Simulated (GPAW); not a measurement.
# CdS (Greenockite): what the settings do to the optical spectrum, part 2 of 2

How far do the settings move the optical read-outs of CdS (Greenockite)? The cell comes from an older database entry, whose edges can differ from later determinations, mostly by under a per cent.

GPAW 26.7.0; DFT, PBE, plane-wave PAW (GPAW data sets), scalar-relativistic, RPA, optical limit.

So far. Step 5 (Scissors of 1.2 eV): ε∞ goes from 5.80 to 4.79 and the main peak goes from 4.14 to 5.34 eV, at about the same cost.

The database entry behind the starting cell differs from later determinations by our own check (about 0.35 % long), so it need not match the best structure at ambient conditions.

**6. Scissors of 1.6 eV (continued)**

The Im ε, E ∥ x has structure finer than the step of the table below, so its rows give means over 0.5 eV, whole bins alone (the curve runs from 0 to 14.0 eV). Peaks (eV: height): base run 1.95: 2.19, 3.38: 3.52, 4.16: 5.95, 5.12: 5.86, 5.66: 5.28, 6.55: 5.36, 7.91: 5.26; scissors of 1.6 eV 3.51: 2.19, 4.98: 3.53, 5.77: 5.95, 6.71: 5.89, 7.27: 5.31, 8.15: 5.39, 9.55: 5.30.

The runs together, line E ∥ x. Table of Im ε, E ∥ x by photon energy; means over each step:

| photon energy (eV) | base run | scissors of 1.6 eV |
| --- | --- | --- |
| 0.5 | 0.103 | 0.0154 |
| 1.0 | 0.770 | 0.0337 |
| 1.5 | 0.760 | 0.0612 |
| 2.0 | 1.58 | 0.122 |
| 2.5 | 1.79 | 0.564 |
| 3.0 | 2.05 | 0.889 |
| 3.5 | 2.99 | 1.55 |
| 4.0 | 4.63 | 1.73 |
| 4.5 | 5.00 | 1.86 |
| 5.0 | 5.64 | 3.04 |
| 5.5 | 4.76 | 4.01 |
| 6.0 | 4.46 | 5.15 |
| 6.5 | 5.27 | 5.59 |
| 7.0 | 4.62 | 4.90 |
| 7.5 | 4.39 | 4.57 |
| 8.0 | 4.95 | 5.17 |
| 8.5 | 3.69 | 4.84 |
| 9.0 | 2.84 | 4.40 |
| 9.5 | 2.30 | 4.99 |
| 10.0 | 2.08 | 4.02 |
| 10.5 | 1.59 | 3.02 |
| 11.0 | 1.59 | 2.47 |
| 11.5 | 1.47 | 2.14 |
| 12.0 | 1.19 | 1.73 |
| 12.5 | 1.08 | 1.59 |
| 13.0 | 0.954 | 1.55 |
| 13.5 | 0.825 | 1.27 |

ε∞ goes from 5.80 to 4.57 and the main peak goes from 4.14 to 5.74 eV, at about the same cost.

**7. Scissors of 2 eV**

Input file df.py:

```python
from gpaw.response.df import DielectricFunction

df = DielectricFunction('full.gpw', frequencies={'type': 'nonlinear', 'domega0': 0.03, 'omega2': 8},
                        ecut=50,
                        eta=0.15,
                        nbands=64,
                        eshift=2.0,
                        txt='df.txt')
for direction in ['x', 'z']:
    df.get_dielectric_function(xc='RPA', direction=direction, filename=f'df_{direction}.csv')
```

Command:

```bash
OMP_NUM_THREADS=1 python df.py
```

Numbers of over 12 decimals in the logs are rounded to 6 here.

The log of the run:

```text
Using integrator: PointIntegrator
NonLinearFrequencyDescriptor(from 0.000 to 44.193 eV, 449 points)
Nonperiodic BCs:  [False False False]
Using integrator: PointIntegrator
NonLinearFrequencyDescriptor(from 0.000 to 44.193 eV, 449 points)
Nonperiodic BCs:  [False False False]

Calculating chi0 body with:
    Ground state adapter containing:
    Number of spins: 1
    Number of kpoints: 405
    Number of irreducible kpoints: 50
    Number of completely occupied states: 18
    Number of partially occupied states: 18

    Linear response parametrization:
    q_c: [0.0, 0.0, 0.0]
[...]
Calculating chi0 optical extensions with:
    Ground state adapter containing:
    Number of spins: 1
    Number of kpoints: 405
    Number of irreducible kpoints: 50
    Number of completely occupied states: 18
    Number of partially occupied states: 18

    Linear response parametrization:
    Number of frequency points: 449
    Planewave cutoff: 50.0
    Number of bands: 64
    Number of planewaves: 97
    Broadening (eta): 0.15
Integrating chi0 head and wings.

Symmetries of q_c:
    Direct symmetries (Uq -> q): 6
    Indirect symmetries (TUq -> q): 6
In total 12 allowed symmetries.

50 groups of equivalent kpoints. 87.654321% reduction.

Integral kind: spectral function wings
```

Wall time 42 s (1 thread of Arm Neoverse V1, shared host); peak memory 0.45 GiB.

Read-outs, printed or worked out from the files:

| Item | Value |
| --- | --- |
| electronic dielectric constant ε∞, mean over x, y and z (by symmetry where fewer were run) | 4.371 |
| main peak of Im epsilon, first axis | 6.141 eV |

The Im ε, E ∥ x has structure finer than the step of the table below, so its rows give means over 0.5 eV, whole bins alone (the curve runs from 0 to 14.0 eV). Peaks (eV: height): base run 1.95: 2.19, 3.38: 3.52, 4.16: 5.95, 5.12: 5.86, 5.66: 5.28, 6.55: 5.36, 7.91: 5.26; scissors of 2 eV 3.94: 2.23, 5.37: 3.50, 6.12: 5.98, 7.10: 5.90, 7.67: 5.30, 8.52: 5.39, 9.96: 5.30.

The runs together, line E ∥ x. Table of Im ε, E ∥ x by photon energy; means over each step:

| photon energy (eV) | base run | scissors of 2 eV |
| --- | --- | --- |
| 0.5 | 0.103 | 0.0119 |
| 1.0 | 0.770 | 0.0255 |
| 1.5 | 0.760 | 0.0437 |
| 2.0 | 1.58 | 0.0736 |
| 2.5 | 1.79 | 0.152 |
| 3.0 | 2.05 | 0.806 |
| 3.5 | 2.99 | 0.794 |
| 4.0 | 4.63 | 1.61 |
| 4.5 | 5.00 | 1.82 |
| 5.0 | 5.64 | 2.08 |
| 5.5 | 4.76 | 3.01 |
| 6.0 | 4.46 | 4.67 |
| 6.5 | 5.27 | 5.05 |
| 7.0 | 4.62 | 5.67 |
| 7.5 | 4.39 | 4.80 |
| 8.0 | 4.95 | 4.51 |
| 8.5 | 3.69 | 5.30 |
| 9.0 | 2.84 | 4.66 |
| 9.5 | 2.30 | 4.43 |
| 10.0 | 2.08 | 5.02 |
| 10.5 | 1.59 | 3.77 |
| 11.0 | 1.59 | 2.91 |
| 11.5 | 1.47 | 2.36 |
| 12.0 | 1.19 | 2.13 |
| 12.5 | 1.08 | 1.63 |
| 13.0 | 0.954 | 1.62 |
| 13.5 | 0.825 | 1.51 |

ε∞ goes from 5.80 to 4.37 and the main peak goes from 4.14 to 6.14 eV, at about the same cost.

**8. The ladder**

Times are for 1 thread of Arm Neoverse V1, shared host. The runs compared:

| no. | run | electronic dielectric constant ε∞, mean over x, y and z (by symmetry where fewer were run) | main peak of Im epsilon, first axis (eV) | time | memory (GiB) |
| --- | --- | --- | --- | --- | --- |
| 1 | dielectric function, RPA | 5.801 | 4.144 | 41 s | 0.44 |
| 2 | scissors of 0.4 eV | 5.388 | 4.544 | 41 s | 0.44 |
| 3 | scissors of 0.8 eV | 5.061 | 4.942 | 41 s | 0.44 |
| 4 | scissors of 1.2 eV | 4.794 | 5.343 | 41 s | 0.45 |
| 5 | scissors of 1.6 eV | 4.566 | 5.744 | 42 s | 0.44 |
| 6 | scissors of 2 eV | 4.371 | 6.141 | 42 s | 0.45 |

**9. Summary of results**

| Quantity | Value |
| --- | --- |
| electronic dielectric constant ε∞, mean over x, y and z (by symmetry where fewer were run) (RPA) | 5.80 |
| main peak of Im epsilon, first axis | 4.14 eV |

What this shows: ε∞ moves most in “scissors of 2 eV” (-25 %), “scissors of 1.6 eV” (-21 %) and “scissors of 1.2 eV” (-17 %). Local fields change the static value along x from 6.41 to 5.77 (-10 %). Across the runs of step 8 the electronic dielectric constant ε∞, mean over x, y and z (by symmetry where fewer were run) runs from 4.37 (scissors of 2 eV) to 5.80 (dielectric function, RPA). Excitons and phonon-assisted transitions are missing; PBE gaps are as a rule too small, which pulls the onset down and ε∞ up. The sum runs over mesh points, so small or evenly spaced maxima can still be ripples of the mesh. In this version of GPAW the matrix elements of the optical limit are incomplete, which can lower ε − 1 by up to a tenth where first-row anions or d states rule, and shift it by more in d metals.

[Machine, clock and banner lines and Python warnings are left out of the logs.]

[Logs are printed without paths, hosts, clocks, repeated set-up lines and the standing remarks that a program may print on its own settings, such as how far it seeks lower states.]

[Hosts, paths, dates, database ids (printed as entryN), source tags and the programs' standing remarks are cut or masked in the printed files.]
